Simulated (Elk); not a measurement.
# Bands of SrFeO3 in the lowest magnetic state tried

Wanted: the exchange-split electronic structure of SrFeO3.

Calculated with Elk 11.2.3 (patched build); PBE with U = 4.50 eV on Fe d; all-electron APW+lo, Dirac cores, scalar-relativistic bands.

**1. The starting structure**

Symmetry: Pm-3m, No. 221, cubic system. The conventional cell has a = 3.829 Å, b = 3.829 Å, c = 3.829 Å, α = 90.00°, β = 90.00°, γ = 90.00°. Nearest to Sr lie 12 O at 2.71 Å. Nearest to Fe lie 6 O at 1.91 Å. Nearest to O lie 2 Fe at 1.91 Å and 4 Sr at 2.71 Å. Farther neighbours and most contacts between anions are not listed.

As a file:

```cif
data_structure
_symmetry_space_group_name_H-M 'P 1'
_symmetry_Int_Tables_number 1
_cell_length_a 3.8288
_cell_length_b 3.8288
_cell_length_c 3.8288
_cell_angle_alpha 90.000
_cell_angle_beta 90.000
_cell_angle_gamma 90.000
_cell_volume 56.13
loop_
_atom_site_label
_atom_site_type_symbol
_atom_site_fract_x
_atom_site_fract_y
_atom_site_fract_z
_atom_site_occupancy
Sr1 Sr 0.00000 0.00000 0.00000 1
Fe2 Fe 0.50000 0.50000 0.50000 1
O3 O 0.00000 0.50000 0.50000 1
O4 O 0.50000 0.00000 0.50000 1
O5 O 0.50000 0.50000 0.00000 1
```

The cell comes from a database of computed structures and need not be the stable phase.

**2. Ground-state run**

Bands and densities of states are read from a converged potential, so the magnetic state comes first.

This is the lowest of the starts that converged (ferro +).

The last three numbers of an atom's line are a seed field in its sphere. It points against the wanted moment and shrinks by the factor reducebf each loop.

elk.in

```
tasks
  0
  33
  73

xctype
  20

rgkmax
  7.0

nempty
  12

swidth
  0.001837

reducebf
  0.6

epsengy
  1e-05

maxscl
  100

lmaxi
  3

lmaxo
  10

lmaxapw
  10

spinpol
  .true.

sppath
  './'

avec
  7.23540945153 0.00000000000 0.00000000000
  0.00000000000 7.23540945153 0.00000000000
  0.00000000000 0.00000000000 7.23540945153

atoms
  3
  'Sr.in'
  1
  0.0000000000 0.0000000000 0.0000000000   0.000000 0.000000 0.000000
  'Fe.in'
  1
  0.5000000000 0.5000000000 0.5000000000   0.000000 0.000000 -0.400000
  'O.in'
  3
  0.0000000000 0.5000000000 0.5000000000   0.000000 0.000000 0.000000
  0.5000000000 0.0000000000 0.5000000000   0.000000 0.000000 0.000000
  0.5000000000 0.5000000000 0.0000000000   0.000000 0.000000 0.000000

ngridk
  6 6 6

dft+u
  1 1
  2 2 0.165372 0.000000

plot3d
  0 0 0
  1 0 0
  0 1 0
  0 0 1
  20 20 20
```

Command:

```bash
$ OMP_NUM_THREADS=2 elk
```

Numbers of over 12 decimals in the logs are rounded to 6 here.

The program printed:

```text
┌─────────────────────────┐
│ Elk code version 11.2.3 │
└─────────────────────────┘

All units are atomic (Hartree, Bohr, etc.)

┌─────────────────────────────────────────────────┐
│ Ground-state run starting from atomic densities │
└─────────────────────────────────────────────────┘

Lattice vectors :
   7.235409452       0.000000000       0.000000000
   0.000000000       7.235409452       0.000000000
   0.000000000       0.000000000       7.235409452

Species : 1 (Sr)
 parameters loaded from : Sr.in
 name : strontium
 nuclear charge    :   -38.00000000
 electronic charge :    38.00000000
 atomic mass :    159721.4892
 muffin-tin radius :    2.600000000
 number of radial points in muffin-tin :   1193
 inner part over the whole radius :   0.9909106339E-02
 number on inner part of muffin-tin    :    847
 approximate nuclear radius :   0.8067967193E-04
 number of mesh points to nuclear radius :    415
 atomic positions (lattice), magnetic fields (Cartesian) :
  1 :   0.00000000  0.00000000  0.00000000    0.00000000  0.00000000  0.00000000

Species : 2 (Fe)
 parameters loaded from : Fe.in
 name : iron
 nuclear charge    :   -26.00000000
 electronic charge :    26.00000000
 atomic mass :    101799.2075
 muffin-tin radius :    2.038688415
 number of radial points in muffin-tin :    993
 inner part over the whole radius :   0.9910363824E-02
 number on inner part of muffin-tin    :    697
 approximate nuclear radius :   0.7160107270E-04
 number of mesh points to nuclear radius :    335
 atomic positions (lattice), magnetic fields (Cartesian) :
  1 :   0.50000000  0.50000000  0.50000000    0.00000000  0.00000000 -0.40000000

Species : 3 (O)
 parameters loaded from : O.in
 name : oxygen
 nuclear charge    :   -8.000000000
 electronic charge :    8.000000000
 atomic mass :    29165.12205
 muffin-tin radius :    1.529016311
 number of radial points in muffin-tin :    593
 inner part over the whole radius :   0.9975473927E-02
 number on inner part of muffin-tin    :    406
 approximate nuclear radius :   0.5115538663E-04
 number of mesh points to nuclear radius :    175
 atomic positions (lattice), magnetic fields (Cartesian) :
  1 :   0.00000000  0.50000000  0.50000000    0.00000000  0.00000000  0.00000000
  2 :   0.50000000  0.00000000  0.50000000    0.00000000  0.00000000  0.00000000
  3 :   0.50000000  0.50000000  0.00000000    0.00000000  0.00000000  0.00000000

Total number of atoms per unit cell :    5
Total muffin-tin volume :    154.0357206
 ratio of muffin-tin to unit cell volume :   0.4066606083

Spin treatment :
 spin-polarised
 global magnetic field (Cartesian) :    0.000000000       0.000000000       0.000000000
 collinear magnetisation in z-direction

Number of Bravais lattice symmetries :   48
Number of crystal symmetries         :   48
Crystal has inversion symmetry
Real symmetric eigensolver will be used

k-point grid :      6     6     6
k-point offset :    0.000000000       0.000000000       0.000000000
k-point set is reduced with full crystal symmetry group
Total number of k-points :       20

Muffin-tin radius times maximum |G+k| :    7.000000000
 using average radius
Maximum |G+k| for APW functions       :    3.793734710
Maximum (1/2)|G+k|²                   :    7.196211524
Maximum |G| for potential and density :    12.00000000
Constant for pseudocharge density :    8
 order of it for each species :   15  15  15
 order of it for pair densities of each species (exact exchange by exxq0 0: 19) :   15  12   5
Radial integration step length :    1

G-vector grid sizes :     28    28    28
Number of G-vectors :    11067

Maximum angular momentum used for
 APW functions            :   10
 outer part of muffin-tin :   10
 inner part of muffin-tin :    3

Number of empty states         :     60
Total number of valence states :    166
Total number of core states    :     44

Third-order local-orbitals added for an l without core states : T
Total number of local-orbitals :     55

Exchange-correlation functional :     20     0     0
 Perdew-Burke-Ernzerhof, Phys. Rev. Lett. 77, 3865 (1996)
 gradient requirement :    1
 generalised gradient approximation (GGA)

DFT+U calculation
 fully localised limit (FLL)
 see Phys. Rev. B 52, R5467 (1995)
 species : 2 (Fe), l = 2, U =   0.16537200, J =   0.00000000

Smearing type :    3
 Fermi-Dirac
Smearing width :   0.1837000000E-02
Effective electronic temperature (K) :    580.0787206

Mixing type :    3
 Broyden mixing, J. Phys. A: Math. Gen. 17, L317 (1984)

Kohn-Sham potential initialised from atomic data

┌──────────────────────────────┐
│ Self-consistent loop started │
└──────────────────────────────┘

┌─────────────────┐
│ Loop number : 1 │
└─────────────────┘

Energies :
 Fermi                       :     0.173795
 sum of occupied eigenvalues :     -2727.6965022065
 electron kinetic            :      4785.9512858694
 core electron kinetic       :      4553.6183285549
 Coulomb                     :     -9278.2808231381
 Coulomb potential           :     -7274.7659095412
 nuclear-nuclear             :     -659.97597515106
 electron-nuclear            :     -9977.5124878892
 Hartree                     :      1359.2076399021
 Madelung                    :     -5640.8978683675
 xc potential                :     -238.70776057665
 xc effective B-field        :    -0.238140
 external B-field            :      0.000000
 exchange                    :     -182.89423226044
 correlation                 :     -3.906967
 DFT+U                       :     0.262753
 electron entropic           :    -0.63671929049466E-03
 total energy                :     -4678.8686206846
 (external B-field energy excluded from total)

Density of states at Fermi energy :    61.79764085
 (states/Hartree/unit cell)

Estimated indirect band gap :   0.8007482290E-02
 from k-point 4 to k-point 5
Estimated direct band gap   :   0.1133845019E-01
 at k-point 2

Charges :
 core                        :    44.00000000
 valence                     :    44.00000000
 interstitial                :    6.905822719
 muffin-tins (core leakage)
  species : 1 (Sr)
   atom 1                    :    35.92265534     (  0.2927481945E-04)
  species : 2 (Fe)
   atom 1                    :    22.94220735     ( -0.2164175239E-06)
  species : 3 (O)
   atom 1                    :    7.409771529     ( -0.9383355426E-08)
   atom 2                    :    7.409771529     ( -0.9383355426E-08)
   atom 3                    :    7.409771529     ( -0.9383355426E-08)
 total in muffin-tins        :    81.09417728
 total calculated charge     :    87.99997426
 total charge                :    88.00000000
 error                       :   0.2573670851E-04

Moments :
 interstitial                :   0.2152145935
 muffin-tins
  species : 1 (Sr)
   atom 1                    :   0.6712037333E-02
  species : 2 (Fe)
   atom 1                    :    3.248174262
  species : 3 (O)
   atom 1                    :   0.5830282102E-01
   atom 2                    :   0.5830282102E-01
   atom 3                    :   0.5830282102E-01
 total in muffin-tins        :    3.429794762
 total moment                :    3.645009356

[... earlier loops left out ...]

┌──────────────────┐
│ Loop number : 26 │
└──────────────────┘

Energies :
 Fermi                       :     0.250207
 sum of occupied eigenvalues :     -2717.9606527757
 electron kinetic            :      4790.8605599249
 core electron kinetic       :      4552.9574147970
 Coulomb                     :     -9282.7160199089
 Coulomb potential           :     -7265.9568088295
 nuclear-nuclear             :     -659.97597515106
 electron-nuclear            :     -9995.0011231871
 Hartree                     :      1372.2610784293
 Madelung                    :     -5649.7376154941
 xc potential                :     -242.55984878107
 xc effective B-field        :    -0.304555
 external B-field            :      0.000000
 exchange                    :     -183.01037399757
 correlation                 :     -3.927152
 DFT+U                       :     0.353226
 electron entropic           :    -0.16059270764516E-03
 total energy                :     -4678.4399206432
 (external B-field energy excluded from total)

Density of states at Fermi energy :    13.48143535
 (states/Hartree/unit cell)

Estimated indirect band gap :   0.1423750767E-02
 from k-point 16 to k-point 19
Estimated direct band gap   :   0.9742720461E-02
 at k-point 19

Charges :
 core                        :    44.00000000
 valence                     :    44.00000000
 interstitial                :    7.194651504
 muffin-tins (core leakage)
  species : 1 (Sr)
   atom 1                    :    36.03343310     (  0.2846442608E-04)
  species : 2 (Fe)
   atom 1                    :    23.95527353     ( -0.2164207427E-06)
  species : 3 (O)
   atom 1                    :    6.938880623     ( -0.2374234587E-08)
   atom 2                    :    6.938880623     ( -0.2374234587E-08)
   atom 3                    :    6.938880623     ( -0.2374234587E-08)
 total in muffin-tins        :    80.80534850
 total calculated charge     :    87.99997274
 total charge                :    88.00000000
 error                       :   0.2725957215E-04

Moments :
 interstitial                :   0.1451873835
 muffin-tins
  species : 1 (Sr)
   atom 1                    :   0.8193802302E-02
  species : 2 (Fe)
   atom 1                    :    3.708831061
  species : 3 (O)
   atom 1                    :   0.7215806756E-01
   atom 2                    :   0.7215806756E-01
   atom 3                    :   0.7215806756E-01
 total in muffin-tins        :    3.933499066
 total moment                :    4.078686450

┌──────────────────────────────┐
│ Self-consistent loop stopped │
└──────────────────────────────┘

Wrote STATE.OUT
```

The job ended after 25 min (2 threads of Intel Xeon Platinum 8375C at 2.90GHz (Ice Lake), shared host; peak memory 0.41 GiB; 46 min of CPU time).

Spin moment in the muffin-tin sphere by atom:

| atom | spin moment in the muffin-tin sphere (μB) |
| --- | --- |
| Sr1 | 0.01 |
| Fe2 | 3.71 |
| O3 | 0.07 |
| O4 | 0.07 |
| O5 | 0.07 |

Read from the output:

* density of states at the Fermi level: 0.4954 states/eV/cell
* moment between the spheres: 0.1452 μB
* magnetization: 4.079 μB
* final state: ferromagnetic

**3. Bands and density of states**

The potential is kept. Point names follow a standard table for this cell's lattice and can differ from other conventions. The density of states is interpolated from the levels on the mesh (so its value at the Fermi level can differ from the smeared one of the ground-state run), and the bands are solved anew along a path of special points.

Changes to elk.in since step 2:

```diff
@@ -1,5 +1,5 @@
 tasks
-  0
-  33
-  73
+  10
+  20
+  15
 
@@ -53,3 +53,3 @@
   1
-  0.5000000000 0.5000000000 0.5000000000   0.000000 0.000000 -0.400000
+  0.5000000000 0.5000000000 0.5000000000   0.000000 0.000000 -0.000400
   'O.in'
@@ -67,7 +67,14 @@
 
-plot3d
-  0 0 0
-  1 0 0
-  0 1 0
-  0 0 1
-  20 20 20
+wplot
+  300 60 1
+  -0.35000 0.25000
+
+plot1d
+  7 84
+  0.00000000 0.00000000 0.00000000
+  0.00000000 0.50000000 0.00000000
+  0.50000000 0.50000000 0.00000000
+  0.00000000 0.00000000 0.00000000
+  0.50000000 0.50000000 0.50000000
+  0.00000000 0.50000000 0.00000000
+  0.50000000 0.50000000 0.50000000
```

Command:

```bash
$ OMP_NUM_THREADS=2 elk
```

The program printed:

```text
┌─────────────────────────────────┐
│ Elk code version 11.2.3 started │
└─────────────────────────────────┘

Info(readinput): the functional depends on the density's gradient
 muffin-tin radial points multiplied by    2.00000
 (not where nrmtscf is given)

┌───────────────────┐
│ Current task : 10 │
└───────────────────┘
Info(checkmt): changed muffin-tin radius of species 2 (Fe) from   2.4000 to   2.0387
Info(checkmt): changed muffin-tin radius of species 3 (O) from   1.8000 to   1.5290

Info(writedos):
 Total density of states written to TDOS.OUT

 Partial density of states written to PDOS_Sss_Aaaaa.OUT
 for all species and atoms

 Spin-quantisation axis :    0.000000000       0.000000000       1.000000000

 Eigenvalues of a random matrix symmetrised with the site
 symmetries in the Yₗₘ basis written to ELMIREP.OUT for all
 species and atoms. Degenerate eigenvalues correspond to
 irreducible representations of each site symmetry group

 Interstitial density of states written to IDOS.OUT

 Fermi energy is at zero in plots

 DOS units are states/Hartree/unit cell

┌───────────────────┐
│ Current task : 20 │
└───────────────────┘

Info(bandstr):
 Band structure plot written to BAND.OUT

 Fermi energy is at zero in plot

 Vertex location lines written to BANDLINES.OUT

┌───────────────────┐
│ Current task : 15 │
└───────────────────┘

Info(writelsj):
 muffin-tin L, S and J expectation values written to LSJ.OUT

┌──────────────────┐
│ Elk code stopped │
└──────────────────┘
```

Run time: 4.9 min. Hardware: 2 threads; peak memory 0.68 GiB.

Electronic bands along the path, in eV, zero at the Fermi level; # counts the bands kept:

| point | up #10 | up #11 | up #13 | up #14 | down #7 | down #8 | down #9 | down #10 |
| --- | --- | --- | --- | --- | --- | --- | --- | --- |
| Γ | -1.46 | -1.46 | -0.73 | -0.73 | -0.60 | -0.60 | -0.60 | 0.99 |
| 0.45 of the way | -1.45 | -1.45 | -0.82 | -0.78 | -1.62 | -0.87 | -0.87 | 1.03 |
| X | -1.24 | -1.24 | -1.09 | -0.42 | -2.06 | -1.11 | -1.11 | 1.08 |
| 0.55 of the way | -1.70 | -1.40 | -0.68 | 1.19 | -1.91 | -1.60 | -0.55 | 1.98 |
| M | -1.86 | -1.57 | -0.32 | 2.07 | -1.62 | -1.62 | -0.06 | 2.49 |
| halfway | -1.72 | -1.51 | -1.00 | 0.46 | -1.55 | -1.41 | -0.76 | 1.84 |
| Γ | -1.46 | -1.46 | -0.73 | -0.73 | -0.60 | -0.60 | -0.60 | 0.99 |
| halfway | -1.66 | -1.66 | 0.38 | 0.38 | -0.99 | -0.99 | -0.63 | 2.11 |
| R | -0.24 | -0.24 | 2.08 | 2.08 | 0.03 | 0.03 | 0.03 | 2.91 |
| halfway | -1.59 | -0.99 | 0.25 | 1.23 | -1.01 | -0.85 | -0.53 | 2.24 |
| X | -1.24 | -1.24 | -1.09 | -0.42 | -2.06 | -1.11 | -1.11 | 1.08 |
| 0.47 of the way | -1.74 | -1.03 | 0.08 | 1.13 | -1.07 | -0.94 | -0.61 | 2.15 |
| R | -0.24 | -0.24 | 2.08 | 2.08 | 0.03 | 0.03 | 0.03 | 2.91 |

The density of states has structure finer than the step of the table below, so its rows give means over 1 eV, whole bins alone (the curve runs from -9.52 to 6.75 eV). Peaks (eV: height): up -6.7: 5.92, -2.4: 3.04, -2.0: 5.37, -1.4: 3.74; down -5.3: 0.969, -4.1: 4.68, -1.3: 3.59, 2.4: 5.02; Sr1 p up -6.8: 0.0488, -2.0: 0.158; Sr1 p down -4.1: 0.0432, -3.2: 0.0414, -1.3: 0.0383, 2.6: 0.007; Fe2 d up -6.7: 4.61, -2.4: 0.618.

Table of density of states by energy, zero at the Fermi level; means over each step; 7 of 8 lines; values in states/eV/cell:

| energy (eV) | up | down | Sr1 p up | Sr1 p down | Fe2 d up | Fe2 d down | O3 p up |
| --- | --- | --- | --- | --- | --- | --- | --- |
| -9 | 0 | 0 | 0 | 0 | 0 | 0 | 0 |
| -8 | 0.350 | 0 | 3.5e-4 | 0 | 0.220 | 0 | 0.0266 |
| -7 | 3.48 | 0.00105 | 0.0218 | 0 | 2.48 | 0 | 0.146 |
| -6 | 1.15 | 0.426 | 0.00325 | 1.0e-4 | 0.762 | 0.0261 | 0.0598 |
| -5 | 0.500 | 0.750 | 6.7e-4 | 0.00199 | 0.133 | 0.117 | 0.0631 |
| -4 | 0.621 | 2.49 | 0.00365 | 0.0249 | 0.0453 | 0.339 | 0.105 |
| -3 | 0.849 | 1.44 | 0.00621 | 0.0321 | 0.198 | 0.173 | 0.119 |
| -2 | 2.92 | 1.14 | 0.0516 | 0.0119 | 0.378 | 0.0833 | 0.517 |
| -1 | 2.54 | 2.31 | 0.0104 | 0.0203 | 0.149 | 0.0751 | 0.554 |
| 0 | 0.846 | 0.446 | 0.00187 | 4.3e-4 | 0.149 | 0.00191 | 0.170 |
| 1 | 0.537 | 0.205 | 2.8e-4 | 4.1e-5 | 0.165 | 0.165 | 0.0956 |
| 2 | 0.210 | 2.35 | 1.1e-5 | 0.00210 | 0.0707 | 1.84 | 0.0383 |
| 3 | 0 | 1.44 | 0 | 0.00204 | 0 | 1.11 | 0 |
| 4 | 0 | 0.563 | 0 | 3.8e-5 | 0 | 0.385 | 0 |
| 5 | 0 | 0.441 | 0 | 0 | 0 | 0.286 | 0 |
| 6 | 1.2e-4 | 2.2e-4 | 0 | 0 | 0 | 1.3e-4 | 0 |

**4. Outcome**

```
state          : ferromagnetic
largest moment : 3.71 μB
```

**Reading.** Right at the Fermi level (the table gives means over its steps) the density of states is 0.56 states/eV a cell for spin up and 0.15 for spin down. Within the window shown, the centres of the Fe2 d states of the two spins lie 7.0 eV apart, a rough measure of the splitting of the spins, to which the U adds. The state is the lowest of the starts that converged; no opposed start was among them. These are Kohn–Sham levels without spin–orbit coupling. Under a U a part-filled d shell can order its orbitals; no such lower state was searched for, and the cell's symmetry can forbid it.

[Logs and program files are shortened in this print: banners, set-up blocks, solver, clock and traceback lines can be left out without a mark of their own.]

[Logs are printed without paths, hosts, clocks, repeated set-up lines and the standing remarks that a program may print on its own settings, such as how far it seeks lower states.]

[Hosts, paths, dates, database ids (printed as entryN), source tags and the programs' standing remarks are cut or masked in the printed files.]

[Where a cell is said to come from a database of computed structures, the database is the Materials Project.]
